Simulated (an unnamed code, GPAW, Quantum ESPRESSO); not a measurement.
# Bands by layer and vacuum level of monolayer GeS2, part 3 of 8

How far below the vacuum do the levels of monolayer GeS2 lie, and where along the normal do they sit?

unnamed code, Quantum ESPRESSO 7.5 and GPAW 26.7.0; DFT, LDA, plane-wave PAW, default files, scalar-relativistic (the session's first sound run).

So far, gap on the k-mesh (eV): step 2 (the crystal that the slab is cut from) 0.898.

## (4) Layer-resolved bands, DOS and potential (continued)

The DOS has structure finer than the step of the table below, so its rows give means over 1 eV, whole bins alone (the curve runs from -27.3 to 6.41 eV). Peaks (eV: height): total -25.4: 41.4; S 3p -3.3: 3.12, -2.9: 2.73, -2.4: 2.56, -2.1: 2.34; S 3s -14.7: 0.622, -14.1: 0.873, -13.7: 0.784, -12.7: 3.28; Ge 4p -12.7: 0.958, -4.9: 0.973, 4.1: 1.40, 4.8: 1.48; Ge 4s -8.3: 0.613, -7.2: 0.469, 1.7: 0.671, 2.3: 0.769.

The DOS by E, zero at the valence-band maximum; means over each step; values in states/eV/cell:

| E (eV) | total | S 3p | S 3s | Ge 4p | Ge 4s | Ge 3d |
| --- | --- | --- | --- | --- | --- | --- |
| -26 | 1.16 | 0.00149 | 0.00142 | 1.6e-4 | 1.3e-5 | 1.16 |
| -25 | 8.84 | 0.00911 | 0.00667 | 8.6e-4 | 1.1e-4 | 8.82 |
| -24 | 0 | 0 | 0 | 0 | 0 | 0 |
| -23 | 0 | 0 | 0 | 0 | 0 | 0 |
| -22 | 0 | 0 | 0 | 0 | 0 | 0 |
| -21 | 0 | 0 | 0 | 0 | 0 | 0 |
| -20 | 0 | 0 | 0 | 0 | 0 | 0 |
| -19 | 0 | 0 | 0 | 0 | 0 | 0 |
| -18 | 0 | 0 | 0 | 0 | 0 | 0 |
| -17 | 0 | 0 | 0 | 0 | 0 | 0 |
| -16 | 6.1e-4 | 3.5e-5 | 3.3e-4 | 0 | 2.4e-4 | 0 |
| -15 | 0.617 | 0.0417 | 0.328 | 0.0419 | 0.203 | 2.7e-4 |
| -14 | 0.957 | 0.0661 | 0.537 | 0.101 | 0.248 | 0.00133 |
| -13 | 1.89 | 0.0349 | 1.37 | 0.410 | 0.0608 | 0.00541 |
| -12 | 0.535 | 0.00713 | 0.419 | 0.104 | 9.9e-4 | 0.00173 |
| -11 | 0 | 0 | 0 | 0 | 0 | 0 |
| -10 | 0.0409 | 0.0153 | 0.00107 | 2.3e-4 | 0.0239 | 0 |
| -9 | 0.558 | 0.194 | 0.0894 | 0.0466 | 0.221 | 4.0e-4 |
| -8 | 0.705 | 0.245 | 0.145 | 0.0752 | 0.231 | 4.4e-4 |
| -7 | 0.612 | 0.223 | 0.179 | 0.0319 | 0.171 | 2.9e-4 |
| -6 | 0.329 | 0.183 | 0.0294 | 0.0934 | 0.0193 | 1.5e-4 |
| -5 | 1.54 | 0.916 | 0.125 | 0.466 | 0.0126 | 6.8e-4 |
| -4 | 1.83 | 1.20 | 0.111 | 0.464 | 0.0240 | 0.00157 |
| -3 | 2.59 | 2.10 | 0.0908 | 0.349 | 0.00985 | 0.00290 |
| -2 | 1.85 | 1.78 | 0.0228 | 0.0207 | 5.3e-4 | 0.00165 |
| -1 | 1.38 | 1.33 | 0.00932 | 0.0214 | 9.7e-5 | 8.9e-4 |
| 0 | 0.566 | 0.552 | 4.8e-4 | 0.00609 | 1.8e-6 | 3.6e-4 |
| 1 | 0.0288 | 0.0125 | 0.00269 | 0.00101 | 0.00994 | 0 |
| 2 | 1.54 | 0.733 | 0.0764 | 0.150 | 0.459 | 4.0e-4 |
| 3 | 1.27 | 0.465 | 0.0858 | 0.374 | 0.173 | 4.7e-4 |
| 4 | 2.15 | 0.662 | 0.0961 | 0.941 | 0.0314 | 6.5e-4 |
| 5 | 2.13 | 0.457 | 0.120 | 0.914 | 0.0185 | 3.3e-4 |

Simulated valence spectra by photon energy, shown to 13 eV, since a deeper line would dwarf them at some energies; the 100 % can be that line's tail at the edge; this run's widths, added to any smearing of the DOS itself: Gaussian 0.2 eV, Lorentzian 0.05 eV plus 0.08 an eV of depth. The intensity by binding energy, zero at the valence-band maximum; values in % of the maximum within 13 eV:

| binding energy (eV) | 21.2 eV | 40.8 eV | 150 eV | 1486.7 eV | 5950 eV |
| --- | --- | --- | --- | --- | --- |
| -1.0 | 1.36 | 1.75 | 3.12 | 2.01 | 0.928 |
| -0.5 | 2.30 | 2.70 | 4.14 | 2.61 | 1.16 |
| 0.0 | 25.8 | 25.4 | 27.9 | 15.1 | 5.02 |
| 0.5 | 67.6 | 65.8 | 70.1 | 37.9 | 12.4 |
| 1.0 | 45.3 | 44.6 | 47.8 | 26.9 | 9.55 |
| 1.5 | 53.9 | 53.3 | 56.9 | 31.7 | 11.3 |
| 2.0 | 75.3 | 74.5 | 78.9 | 44.4 | 16.1 |
| 2.5 | 82.7 | 81.4 | 85.2 | 50.9 | 20.0 |
| 3.0 | 95.5 | 94.3 | 95.6 | 65.5 | 30.8 |
| 3.5 | 83.1 | 84.6 | 83.3 | 65.6 | 36.8 |
| 4.0 | 65.3 | 66.3 | 64.2 | 55.2 | 32.7 |
| 4.5 | 42.4 | 45.1 | 43.5 | 39.5 | 24.5 |
| 5.0 | 55.3 | 58.1 | 54.8 | 52.3 | 33.5 |
| 5.5 | 27.9 | 28.3 | 28.1 | 26.5 | 16.9 |
| 6.0 | 11.9 | 15.1 | 15.9 | 16.5 | 13.1 |
| 6.5 | 10.1 | 19.9 | 19.4 | 25.2 | 25.5 |
| 7.0 | 10.1 | 21.4 | 20.6 | 28.9 | 31.2 |
| 7.5 | 9.74 | 21.3 | 20.6 | 29.9 | 33.1 |
| 8.0 | 11.1 | 22.9 | 22.2 | 32.7 | 36.8 |
| 8.5 | 13.1 | 26.8 | 25.7 | 39.0 | 45.0 |
| 9.0 | 8.46 | 18.7 | 19.2 | 28.2 | 32.6 |
| 9.5 | 4.55 | 11.7 | 13.6 | 18.5 | 20.5 |
| 10.0 | 2.33 | 8.31 | 10.7 | 13.4 | 13.4 |
| 10.5 | 1.31 | 8.05 | 10.4 | 13.0 | 12.0 |
| 11.0 | 0.882 | 10.4 | 12.1 | 16.4 | 15.0 |
| 11.5 | - | 17.0 | 16.7 | 25.9 | 24.5 |
| 12.0 | - | 35.2 | 28.9 | 51.6 | 50.4 |
| 12.5 | - | 64.5 | 48.4 | 93.3 | 92.9 |

Maxima picked by a test of local sharpness, so broad peaks and shoulders can be missing; peaks within 0.45 eV of a curve's cut are left out. Valence peaks, by row, the first 40 of 45 rows:

| photon energy (eV) | binding energy (eV) | height (% of the maximum within 13 eV) | main shell | its share (%) |
| --- | --- | --- | --- | --- |
| 21.2 | 8.312 | 13.79 | S 3p | 83 |
| 21.2 | 7.212 | 10.98 | S 3p | 86.9 |
| 21.2 | 6.562 | 10.18 | S 3p | 88.7 |
| 21.2 | 4.912 | 57.21 | S 3p | 76.72 |
| 21.2 | 3.212 | 100 | S 3p | 88.17 |
| 21.2 | 2.362 | 86.31 | S 3p | 97.26 |
| 21.2 | 1.362 | 58.66 | S 3p | 98.88 |
| 21.2 | 0.5622 | 71.04 | S 3p | 98.89 |
| 40.8 | 25.36 | 127.4 | Ge 3d | 99.54 |
| 40.8 | 12.71 | 68.92 | S 3s | 88.41 |
| 40.8 | 8.312 | 28.02 | S 3p | 39.49 |
| 40.8 | 7.262 | 23.73 | S 3s | 42.12 |
| 40.8 | 6.612 | 20.69 | S 3s | 42.58 |
| 40.8 | 4.912 | 60.67 | S 3p | 69.7 |
| 40.8 | 3.212 | 100 | S 3p | 84.93 |
| 40.8 | 2.362 | 85.18 | S 3p | 94.93 |
| 40.8 | 1.362 | 57.91 | S 3p | 96.48 |
| 40.8 | 0.5622 | 69.15 | S 3p | 97.87 |
| 150 | 25.36 | 1035 | Ge 3d | 99.96 |
| 150 | 12.71 | 51.5 | S 3s | 75.47 |
| 150 | 8.312 | 26.59 | S 3p | 43.47 |
| 150 | 7.262 | 22.52 | S 3p | 42.59 |
| 150 | 6.612 | 19.97 | S 3p | 45.44 |
| 150 | 4.912 | 57.11 | S 3p | 77.35 |
| 150 | 3.212 | 100 | S 3p | 88.72 |
| 150 | 2.362 | 89.63 | S 3p | 94.25 |
| 150 | 1.362 | 61.66 | S 3p | 94.65 |
| 150 | 0.5622 | 73.59 | S 3p | 96.07 |
| 1487 | 25.36 | 501.2 | Ge 3d | 99.86 |
| 1487 | 12.71 | 100 | S 3s | 82.73 |
| 1487 | 8.362 | 40.43 | Ge 4s | 38.87 |
| 1487 | 7.262 | 32.74 | S 3s | 41.45 |
| 1487 | 4.912 | 54.38 | S 3p | 42.21 |
| 1487 | 3.262 | 73.18 | S 3p | 62.51 |
| 1487 | 2.412 | 51.75 | S 3p | 83.85 |
| 1487 | 1.362 | 34.16 | S 3p | 88.78 |
| 1487 | 0.5622 | 39.8 | S 3p | 92.29 |
| 5950 | 25.36 | 83.2 | Ge 3d | 99.15 |
| 5950 | 12.71 | 100 | S 3s | 85.83 |
| 5950 | 8.362 | 46.51 | Ge 4s | 59.86 |

From the valence-band maximum. The planar mean, electrostatic potential by z:

| z (Å) | planar mean, electrostatic potential (eV) |
| --- | --- |
| 0.0 | 5.60 |
| 0.5 | 5.60 |
| 1.0 | 5.60 |
| 1.5 | 5.60 |
| 2.0 | 5.60 |
| 2.5 | 5.60 |
| 3.0 | 5.60 |
| 3.5 | 5.60 |
| 4.0 | 5.60 |
| 4.5 | 5.60 |
| 5.0 | 5.59 |
| 5.5 | 5.53 |
| 6.0 | 5.26 |
| 6.5 | 3.88 |
| 7.0 | -1.61 |
| 7.5 | -4.84 |
| 8.0 | -4.53 |
| 8.5 | -5.55 |
| 9.0 | -6.92 |
| 9.5 | -4.56 |
| 10.0 | -4.98 |
| 10.5 | -4.22 |
| 11.0 | 0.952 |
| 11.5 | 4.66 |
| 12.0 | 5.42 |
| 12.5 | 5.56 |
| 13.0 | 5.59 |
| 13.5 | 5.60 |
| 14.0 | 5.60 |
| 14.5 | 5.60 |
| 15.0 | 5.60 |
| 15.5 | 5.60 |
| 16.0 | 5.60 |
| 16.5 | 5.60 |
| 17.0 | 5.60 |
| 17.5 | 5.60 |

The intensity has structure finer than the step of the table below, so its rows give means over 2 eV, whole bins alone (the curve runs from -27.3 to 1.41 eV). Peaks (eV: height): S K-beta -2.9: 100.0; S K-beta, E along x -0.7: 89.6; S K-beta, E along y -0.7: 89.6; S K-beta, E along z -3.1: 131; S L2,3 -12.7: 99.9.

Shapes are the site's partial DOS without matrix elements, which overweights lines from ligand s bands. Table of intensity by emission energy less the core level's binding energy, zero at the valence-band maximum; means over each step; 7 of 10 lines; values in % of the unpolarised maximum:

| emission energy less the core level's binding energy (eV) | S K-beta | S K-beta, E along x | S K-beta, E along y | S K-beta, E along z | S L2,3 | Ge K-beta valence | Ge K-beta valence, E along x |
| --- | --- | --- | --- | --- | --- | --- | --- |
| -26 | 0.271 | 0.257 | 0.257 | 0.298 | 0.531 | 1.20 | 1.15 |
| -24 | 0.272 | 0.260 | 0.260 | 0.295 | 0.597 | 1.56 | 1.49 |
| -22 | 0.270 | 0.259 | 0.259 | 0.292 | 0.762 | 2.15 | 2.06 |
| -20 | 0.346 | 0.327 | 0.327 | 0.385 | 1.28 | 3.29 | 3.16 |
| -18 | 0.527 | 0.475 | 0.475 | 0.630 | 2.81 | 5.92 | 5.73 |
| -16 | 1.25 | 0.972 | 0.972 | 1.80 | 13.1 | 14.0 | 13.8 |
| -14 | 2.69 | 2.23 | 2.23 | 3.60 | 54.8 | 35.2 | 32.2 |
| -12 | 2.32 | 2.21 | 2.21 | 2.54 | 57.6 | 39.2 | 34.6 |
| -10 | 5.27 | 6.35 | 6.35 | 3.10 | 9.28 | 22.8 | 18.6 |
| -8 | 13.3 | 14.6 | 14.6 | 10.5 | 15.4 | 29.4 | 23.1 |
| -6 | 24.7 | 23.8 | 23.8 | 26.5 | 10.3 | 59.7 | 57.5 |
| -4 | 72.0 | 62.3 | 62.3 | 91.4 | 13.2 | 94.8 | 109 |
| -2 | 87.8 | 87.4 | 87.4 | 88.6 | 4.04 | 46.6 | 55.6 |
| 0 | 38.3 | 51.2 | 51.2 | 12.5 | 0.778 | 14.9 | 17.6 |

Sums over each group's atoms; left-over states aren't shared out by site. Site centres, by row:

| group | element | shell | occupied states | centre of occupied part (eV) | centre up to the window's top (eV) |
| --- | --- | --- | --- | --- | --- |
| layer 1 | S | 3s | 1.735 | -11.58 | -9.979 |
| layer 1 | S | 3p | 4.453 | -3.326 | -1.82 |
| layer 2 | Ge | 4s | 1.226 | -10.54 | -5.846 |
| layer 2 | Ge | 4p | 2.232 | -7.021 | -0.8023 |
| layer 2 | Ge | 3d | 9.997 | -25.34 | -25.33 |
| layer 3 | S | 3s | 1.735 | -11.58 | -9.979 |
| layer 3 | S | 3p | 4.453 | -3.326 | -1.82 |

Window up to 6.4 eV. Shell moments, by row:

| element | shell | occupied states an atom | centre of occupied part (eV) | rms width of occupied part (eV) | centre up to the window's top (eV) | rms width up to the window's top (eV) |
| --- | --- | --- | --- | --- | --- | --- |
| S | 3s | 1.735 | -11.58 | 3.356 | -9.979 | 5.682 |
| S | 3p | 4.453 | -3.326 | 2.544 | -1.82 | 3.671 |
| Ge | 4s | 1.226 | -10.54 | 3.334 | -5.846 | 6.783 |
| Ge | 4p | 2.232 | -7.021 | 4.133 | -0.8023 | 6.345 |
| Ge | 3d | 9.997 | -25.34 | 0.7703 | -25.33 | 0.8706 |

Shapes are the site's partial DOS without matrix elements, which overweights lines from ligand s bands. Emission peaks, by row:

| line | energy (eV) | height (%) |
| --- | --- | --- |
| S K-beta | -8.212 | 13.78 |
| S K-beta | -2.912 | 100 |
| S K-beta, E along x | -8.362 | 16.36 |
| S K-beta, E along x | -2.112 | 89.62 |
| S K-beta, E along x | -0.7122 | 89.78 |
| S K-beta, E along y | -8.362 | 16.36 |
| S K-beta, E along y | -2.112 | 89.62 |
| S K-beta, E along y | -0.7122 | 89.78 |
| S K-beta, E along z | -3.112 | 131 |
| S L2,3 | -12.71 | 100 |
| S L2,3 | -8.362 | 16.94 |
| S L2,3 | -7.212 | 16.37 |
| S L2,3 | -4.812 | 15.13 |
| S L2,3 | -3.462 | 13.72 |
| Ge K-beta valence | -12.81 | 47.6 |
| Ge K-beta valence | -4.062 | 100 |
| Ge K-beta valence, E along x | -12.76 | 41.64 |
| Ge K-beta valence, E along x | -3.912 | 116.8 |
| Ge K-beta valence, E along y | -12.76 | 41.64 |
| Ge K-beta valence, E along y | -3.912 | 116.8 |
| Ge K-beta valence, E along z | -12.81 | 59.53 |
| Ge K-beta valence, E along z | -5.162 | 79.45 |
| Ge L3-N1 | -14.21 | 74.87 |
| Ge L3-N1 | -8.412 | 100 |
| Ge L3-N1 | -3.812 | 15.5 |

Recipe: projected DOS times atomic cross section and asymmetry factor (linear light, 54.7° from the polarisation), occupied states only, Fermi edge at 77 K, a Lorentzian width of 0.05 eV growing by 0.08 eV per eV of binding energy, and a resolution of 0.2 eV. Each atom is damped by exp[−depth/(λ cos θ)], θ = 60° from the normal, λ from the universal curve. Curves are cut 10 eV under the photon energy, above any shell that the free atom's threshold puts out of reach, or at the lower edge of the window: 11.2 eV at 21.2 eV, 27.3 eV at 40.8 eV, 27.3 eV at 150 eV, 27.3 eV at 1486.7 eV and 27.3 eV at 5950 eV. Matrix elements of the solid and inelastic losses aren't modelled, nor non-dipole terms, which matter above 3 keV.

How the area divides among the shells (%):

| shell | 21.2 eV | 40.8 eV | 150 eV | 1486.7 eV | 5950 eV |
| --- | --- | --- | --- | --- | --- |
| S 3s | 0.0 | 21.1 | 3.7 | 13.6 | 37.9 |
| S 3p | 89.5 | 35.5 | 10.3 | 9.1 | 7.3 |
| Ge 4s | 0.0 | 2.3 | 0.5 | 3.6 | 17.2 |
| Ge 4p | 10.5 | 3.4 | 0.4 | 3.2 | 6.4 |
| Ge 3d | 0.0 | 37.6 | 85.1 | 70.4 | 31.2 |

Regions along c: top from 10.0 to 14.3 Å, middle from 8.3 to 9.5 Å.

States with weight above 0.08 nearest the zero at M of the zone, within the window kept, -7.2 to 4.3 eV (levels that the program groups as degenerate share a row):

| E (eV) | weight, total | weight, top | weight, middle |
| --- | --- | --- | --- |
| -5.67 | 1.00 | 0.30 | 0.10 |
| -3.55 | 2.00 | 0.53 | 0.67 |
| -3.32 | 1.00 | 0.30 | 0.17 |
| -2.13 | 1.00 | 0.39 | 0.04 |
| 1.72 | 1.00 | 0.36 | 0.24 |
| 2.83 | 2.00 | 0.52 | 0.39 |

States with weight above 0.08 nearest the zero at Γ of the zone, within the window kept, -7.2 to 4.3 eV (levels that the program groups as degenerate share a row):

| E (eV) | weight, total | weight, top | weight, middle |
| --- | --- | --- | --- |
| -6.43 | 1.00 | 0.32 | 0.28 |
| -3.23 | 2.00 | 0.48 | 0.51 |
| -2.49 | 1.00 | 0.31 | 0.17 |
| -0.48 | 2.00 | 0.73 | 0.13 |
| 1.46 | 1.00 | 0.21 | 0.24 |
| 1.86 | 1.00 | 0.19 | 0.28 |

States with weight above 0.08 nearest the zero at X of the zone, within the window kept, -7.2 to 4.3 eV (levels that the program groups as degenerate share a row):

| E (eV) | weight, total | weight, top | weight, middle |
| --- | --- | --- | --- |
| -5.04 | 1.00 | 0.28 | 0.28 |
| -3.42 | 1.00 | 0.23 | 0.16 |
| -2.63 | 1.00 | 0.01 | 0.22 |
| -2.33 | 1.00 | 0.30 | 0.12 |
| 0.00 | 1.00 | 0.71 | 0.08 |
| 1.68 | 1.00 | 0.21 | 0.26 |
| 4.19 | 1.00 | 0.31 | 0.20 |

The largest force component on a free atom is 0.077 eV/Å. The relaxation held a dispersion term that this run leaves out, so the two needn't agree; the term doesn't enter the levels.

Run time: 4.3 s on 4 threads of Intel Xeon Platinum 8375C at 2.90GHz (Ice Lake), shared host (unnamed code, SCF, states at listed k-points, fields at the nuclei and DOS, LDA, GeS2, 3 atoms, k-mesh 8×8×1, cutoff 420 eV).

(Part 3 of 8 ends here.)

[Hosts, paths, dates, database ids (printed as entryN), source tags and the programs' standing remarks are cut or masked in the printed files.]

[Maps of the electrostatic potential energy from the unnamed code leave out the sawtooth potential of an applied field or a dipole correction, so their vacuum need not be flat; work functions include it.]
